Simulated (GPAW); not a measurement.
# LiCl: what the settings do to the optical spectrum

Aim: to see which settings the spectrum of LiCl depends on, and what each costs. The cell comes from an older database entry, whose edges can differ from later determinations, mostly by under a per cent.

Main program and level: GPAW 26.7.0; DFT, PBE, plane-wave PAW (GPAW data sets), scalar-relativistic, RPA, optical limit.

The database entry behind the starting cell differs from later determinations by our own check (0.1 to 0.3 % short, probably kX units), so it need not match the best structure at ambient conditions.

### 1. The structure

It takes space group Fm-3m (No. 225, cubic). The conventional cell has a = 5.130 Å, b = 5.130 Å, c = 5.130 Å, α = 90.00°, β = 90.00°, γ = 90.00°. Nearest to Cl lie 6 Li at 2.56 Å. Nearest to Li lie 6 Cl at 2.56 Å. Farther neighbours and most contacts between anions are not listed.

Structure file:

```cif
data_structure
_symmetry_space_group_name_H-M 'Fm-3m'
_symmetry_Int_Tables_number 225
_cell_length_a 5.1295
_cell_length_b 5.1295
_cell_length_c 5.1295
_cell_angle_alpha 90.000
_cell_angle_beta 90.000
_cell_angle_gamma 90.000
_cell_volume 134.97
loop_
_atom_site_label
_atom_site_type_symbol
_atom_site_symmetry_multiplicity
_atom_site_Wyckoff_symbol
_atom_site_fract_x
_atom_site_fract_y
_atom_site_fract_z
_atom_site_occupancy
Cl1 Cl 4 b 0.50000 0.00000 0.00000 1
Li1 Li 4 a 0.00000 0.00000 0.00000 1
```

### 2. Ground state

First the ground state: is it a metal or has it a gap?

This step: DFT, PBE, plane-wave PAW (GPAW data sets), scalar-relativistic, ground state (GPAW 26.7.0).

gs.py reads:

```python
from ase import Atoms
from ase.dft.bandgap import bandgap
from gpaw import GPAW, PW, FermiDirac

atoms = Atoms(['Cl', 'Li'],
              cell=[[0.000000000000, 2.564770000000, 2.564770000000],
                    [2.564770000000, 0.000000000000, 2.564770000000],
                    [2.564770000000, 2.564770000000, 0.000000000000]],
              scaled_positions=[[0.500000000000, 0.500000000000, 0.500000000000],
                                [0.000000000000, 0.000000000000, 0.000000000000]],
              pbc=[True, True, True])
atoms.calc = GPAW(mode=PW(500), xc='PBE', kpts={'size': (8, 8, 8), 'gamma': True},
                  occupations=FermiDirac(0.05), maxiter=150, txt='gs.txt')
print('energy (eV)', atoms.get_potential_energy())
print('Fermi level (eV)', atoms.calc.get_fermi_level())
print('valence electrons', atoms.calc.get_number_of_electrons())
print('gap (eV)', bandgap(atoms.calc, output=None)[0])
print('direct gap (eV)', bandgap(atoms.calc, direct=True, output=None)[0])
atoms.calc.write('gs.gpw')
```

The run is started by

```console
$ OMP_NUM_THREADS=1 python gs.py
```

Numbers of over 12 decimals in the logs are rounded to 6 here.

Output:

```text
__  _  _
 | _ |_)|_||  |
 |__||  | ||/\| - 26.7.0

Versions:
  Python: 3.12.14
  ASE:    3.29.0
  Numpy:  2.5.5
  Scipy:  1.18.1
  Libxc:  7.0.0

Input parameters:
  mode=PW(ecut=500.0),
  kpts=MonkhorstPack(size=(8, 8, 8), gamma=True),
  maxiter=150,
  occupations=Occupations(name='fermi-dirac', width=0.05, fixmagmom=False),
  xc=XC(name='PBE')

Diagonalizing LCAO Hamiltonian
Converting LCAO to pw mode

[...]
|          1 |         0.748 |     2.000 |
|          2 |         0.748 |     2.000 |
[...]
|          6 |        15.311 |     0.000 |
|          7 |        15.311 |     0.000 |

Gap: 6.324 eV
Transition (v -> c):
  (s=0, k=0, n=3, [0.00, 0.00, 0.00]) -> (s=0, k=0, n=4, [0.00, 0.00, 0.00])
No difference between direct/indirect transitions

--- standard output ---
energy (eV) -7.339242
Fermi level (eV) 3.610157
valence electrons 8.0
gap (eV) 6.323527
direct gap (eV) 6.323527
[key lines of the parts left out:]
Converged in 7 steps
Free energy:      -7.339242
dipole moment: (-2.953843, -2.953843, -2.953843)  # |e|*Ang
```

It took 3.4 s on 1 thread of Arm Neoverse V2, shared host; peak memory 0.13 GiB.

Read-outs, printed or worked out from the files:

- energy: -7.339 eV
- Fermi energy: 3.610 eV
- gap on the k-mesh: 6.324 eV
- direct gap on the mesh: 6.324 eV
- electrons: 8

There is a gap, 6.32 eV on this mesh (points off the mesh can give less), so no carriers' term is needed.

### 3. Bands for the response

The response needs many more empty bands than the density does.

This step: DFT, PBE, plane-wave PAW (GPAW data sets), scalar-relativistic, bands at fixed density (GPAW 26.7.0).

nscf.py reads:

```python
from ase.dft.bandgap import bandgap
from gpaw import GPAW, FermiDirac

calc = GPAW('gs.gpw').fixed_density(kpts={'size': (12, 12, 12), 'gamma': True}, nbands=29, convergence={'bands': 23},
                                    occupations=FermiDirac(0.001), txt='nscf.txt')
print('gap (eV)', bandgap(calc, output=None)[0])
print('direct gap (eV)', bandgap(calc, direct=True, output=None)[0])
print('top band over the Fermi level (eV)', min(calc.get_eigenvalues(kpt=k)[22] for k in range(len(calc.get_ibz_k_points()))) - calc.get_fermi_level())
calc.write('full.gpw', mode='all')
```

The run is started by

```console
$ OMP_NUM_THREADS=1 python nscf.py
```

Output:

```text
Diagonalizing LCAO Hamiltonian
Converting LCAO to pw mode
convergence criteria:
- Maximum integral of absolute [eigenst]ate change: 4e-08 eV^2 / valence electron
maximum number of iterations: 150

SCF iterations
|iter     |      energy | eigst |  dens |
|iter:   1||             | +3.42 |       |
|iter:   2||             | +1.80 |       |
|iter:   3||             | -0.54 |       |
|iter:   4||             | -2.16 |       |
|iter:   5||             | -3.91 |       |
|iter:   6||             | -5.36 |       |
|iter:   7||             | -6.87 |       |
|iter:   8||             | -7.70c|       |
SCF steps: 8
  __  _  _
 | _ |_)|_||  |
 |__||  | ||/\| - 26.7.0

Versions:
  Python: 3.12.14
  ASE:    3.29.0
  Numpy:  2.5.5
  Scipy:  1.18.1
  Libxc:  7.0.0

Input parameters:
  mode=PW(ecut=500.0),
  convergence={'bands': 23},
  gpts=array([20, 20, 20]),
  kpts=MonkhorstPack(size=(12, 12, 12), gamma=True),
  maxiter=150,
  nbands=29,
  occupations=Occupations(name='fermi-dirac', width=0.001, fixmagmom=False),
  parallel={},
  xc=XC(name='PBE')

--- standard output ---
gap (eV) 6.319491
direct gap (eV) 6.323527
top band over the Fermi level (eV) 30.737903
```

Wall time 20 s (1 thread); peak memory 0.17 GiB.

This step gave:

| Item | Value |
| --- | --- |
| gap on the k-mesh | 6.319 eV |

### 4. Dielectric function, RPA

Transitions between filled and empty bands, summed over the zone, give the optical response, so mesh, band count and broadening shape it.

The induced potential is part of this response.

This step: DFT, PBE, plane-wave PAW (GPAW data sets), scalar-relativistic, RPA, optical limit (GPAW 26.7.0).

df.py reads:

```python
from gpaw.response.df import DielectricFunction

df = DielectricFunction('full.gpw', frequencies={'type': 'nonlinear', 'domega0': 0.03, 'omega2': 8},
                        ecut=60,
                        eta=0.15,
                        nbands=23,
                        txt='df.txt')
for direction in ['x']:
    df.get_dielectric_function(xc='RPA', direction=direction, filename=f'df_{direction}.csv')
```

The run is started by

```console
$ OMP_NUM_THREADS=1 python df.py
```

Output:

```text
Using integrator: PointIntegrator
NonLinearFrequencyDescriptor(from 0.000 to 51.018 eV, 468 points)
Nonperiodic BCs:  [False False False]
Using integrator: PointIntegrator
NonLinearFrequencyDescriptor(from 0.000 to 51.018 eV, 468 points)
Nonperiodic BCs:  [False False False]

Calculating chi0 body with:
    Ground state adapter containing:
    Number of spins: 1
    Number of kpoints: 1728
    Number of irreducible kpoints: 72
    Number of completely occupied states: 4
    Number of partially occupied states: 4

    Linear response parametrization:
    q_c: [0.0, 0.0, 0.0]
[...]
Calculating chi0 optical extensions with:
    Ground state adapter containing:
    Number of spins: 1
    Number of kpoints: 1728
    Number of irreducible kpoints: 72
    Number of completely occupied states: 4
    Number of partially occupied states: 4

    Linear response parametrization:
    Number of frequency points: 468
    Planewave cutoff: 60.0
    Number of bands: 23
    Number of planewaves: 27
    Broadening (eta): 0.15
Integrating chi0 head and wings.

Symmetries of q_c:
    Direct symmetries (Uq -> q): 48
    Indirect symmetries (TUq -> q): 0
In total 48 allowed symmetries.

72 groups of equivalent kpoints. 95.833333% reduction.

Integral kind: spectral function wings
```

Run time: 3.9 s. Hardware: 1 thread; peak memory 0.18 GiB.

This step gave:

| Item | Value |
| --- | --- |
| electronic dielectric constant ε∞, mean over x, y and z (by symmetry where fewer were run) | 2.731 |
| main peak of Im epsilon, first axis | 8.692 eV |

The Im ε, E ∥ x has structure finer than the step of the table below, so its rows give means over 1 eV, whole bins alone (the curve runs from 0 to 21.9 eV). Peaks (eV: height): 8.0: 3.80, 8.7: 4.19, 11.0: 3.32, 11.9: 3.24.

Values under the direct gap are tails of Lorentzian lines. The Im ε, E ∥ x by photon energy; means over each step:

```
photon energy (eV)  Im ε, E ∥ x
                 1      0.00544
                 2       0.0118
                 3       0.0205
                 4       0.0348
                 5       0.0650
                 6        0.210
                 7         1.73
                 8         3.33
                 9         3.73
                10         3.01
                11         2.92
                12         2.99
                13         2.78
                14         1.63
                15        0.874
                16        0.710
                17        0.669
                18        0.612
                19        0.516
                20        0.608
                21        0.880
```

### 5. ALDA kernel

The adiabatic LDA kernel adds short-range exchange and correlation to the response; in crystals it binds no excitons.

This step: DFT, PBE, plane-wave PAW (GPAW data sets), scalar-relativistic, linear-response TDDFT with the ALDA kernel, optical limit (GPAW 26.7.0).

df.py: that of step 4 with these lines changed.

```diff
@@ -8,2 +8,2 @@
 for direction in ['x']:
-    df.get_dielectric_function(xc='RPA', direction=direction, filename=f'df_{direction}.csv')
+    df.get_dielectric_function(xc='ALDA', direction=direction, filename=f'df_{direction}.csv')
```

The run is started by

```console
$ OMP_NUM_THREADS=1 python df.py
```

Output:

```text
Using integrator: PointIntegrator
NonLinearFrequencyDescriptor(from 0.000 to 51.018 eV, 468 points)
Nonperiodic BCs:  [False False False]
Using integrator: PointIntegrator
NonLinearFrequencyDescriptor(from 0.000 to 51.018 eV, 468 points)
Nonperiodic BCs:  [False False False]

Calculating chi0 body with:
    Ground state adapter containing:
    Number of spins: 1
    Number of kpoints: 1728
    Number of irreducible kpoints: 72
    Number of completely occupied states: 4
    Number of partially occupied states: 4

    Linear response parametrization:
    q_c: [0.0, 0.0, 0.0]
[...]
Calculating chi0 optical extensions with:
    Ground state adapter containing:
    Number of spins: 1
    Number of kpoints: 1728
    Number of irreducible kpoints: 72
    Number of completely occupied states: 4
    Number of partially occupied states: 4

    Linear response parametrization:
    Number of frequency points: 468
    Planewave cutoff: 60.0
    Number of bands: 23
    Number of planewaves: 27
    Broadening (eta): 0.15
Integrating chi0 head and wings.

Symmetries of q_c:
    Direct symmetries (Uq -> q): 48
    Indirect symmetries (TUq -> q): 0
In total 48 allowed symmetries.

72 groups of equivalent kpoints. 95.833333% reduction.

Integral kind: spectral function wings
```

The job ended after 4.4 s (1 thread; peak memory 0.33 GiB).

Numbers from this step:

```
electronic dielectric constant ε∞, mean over x, y and z (by symmetry where fewer were run) : 2.865
main peak of Im epsilon, first axis                                                        : 8.661 eV
```

The Im ε has structure finer than the step of the table below, so its rows give means over 0.5 eV, whole bins alone (the curve runs from 0 to 21.9 eV). Peaks (eV: height): base run 8.03: 3.80, 8.70: 4.19, 10.95: 3.32, 11.94: 3.24; ALDA kernel 8.03: 4.16, 8.64: 4.44, 10.95: 3.88, 11.94: 3.89.

The runs together. Table of Im ε by photon energy; means over each step:

```
photon energy (eV)  base run  ALDA kernel
               0.5   0.00265      0.00295
               1.0   0.00541      0.00602
               1.5   0.00839      0.00934
               2.0    0.0117       0.0131
               2.5    0.0156       0.0174
               3.0    0.0204       0.0228
               3.5    0.0264       0.0296
               4.0    0.0344       0.0387
               4.5    0.0457       0.0517
               5.0    0.0634       0.0721
               5.5    0.0949        0.109
               6.0     0.177        0.206
               6.5     0.542        0.653
               7.0      1.57         1.95
               7.5      3.26         3.87
               8.0      3.43         3.77
               8.5      3.50         3.85
               9.0      3.93         4.09
               9.5      2.96         2.97
              10.0      3.13         3.41
              10.5      2.93         3.30
              11.0      3.06         3.56
              11.5      2.70         3.20
              12.0      3.06         3.65
              12.5      3.08         3.32
              13.0      2.73         2.67
              13.5      2.36         2.00
              14.0      1.61         1.39
              14.5      1.16         1.07
              15.0     0.795        0.776
              15.5     0.833        0.864
              16.0     0.657        0.674
              16.5     0.677        0.724
              17.0     0.674        0.719
              17.5     0.651        0.700
              18.0     0.622        0.649
              18.5     0.531        0.572
              19.0     0.516        0.571
              19.5     0.527        0.618
              20.0     0.599        0.707
              20.5     0.745        0.863
              21.0     0.933        0.885
              21.5     0.791        0.653
```

ε∞ goes from 2.73 to 2.87 and the main peak goes from 8.69 to 8.66 eV, at about the same cost with the bands' step included (this step alone took 4.4 s, against 3.9 s).

### 6. What came out

| Property | Result |
| --- | --- |
| electronic dielectric constant ε∞, mean over x, y and z (by symmetry where fewer were run) (RPA) | 2.73 |
| main peak of Im epsilon, first axis | 8.69 eV |

In words: ε∞ moves in “ALDA kernel” (+5 %). On the mesh the gap is 6.32 eV and the least direct gap 6.32 eV. In the base spectrum excitons and phonon-assisted transitions are missing; PBE gaps are as a rule too small, which pulls the onset down and ε∞ up. The sum runs over mesh points, so small or evenly spaced maxima can still be ripples of the mesh.

[Machine, clock and banner lines and Python warnings are left out of the logs.]

[Logs are printed without paths, hosts, clocks, repeated set-up lines and the standing remarks that a program may print on its own settings, such as how far it seeks lower states.]

[Hosts, paths, dates, database ids (printed as entryN), source tags and the programs' standing remarks are cut or masked in the printed files.]
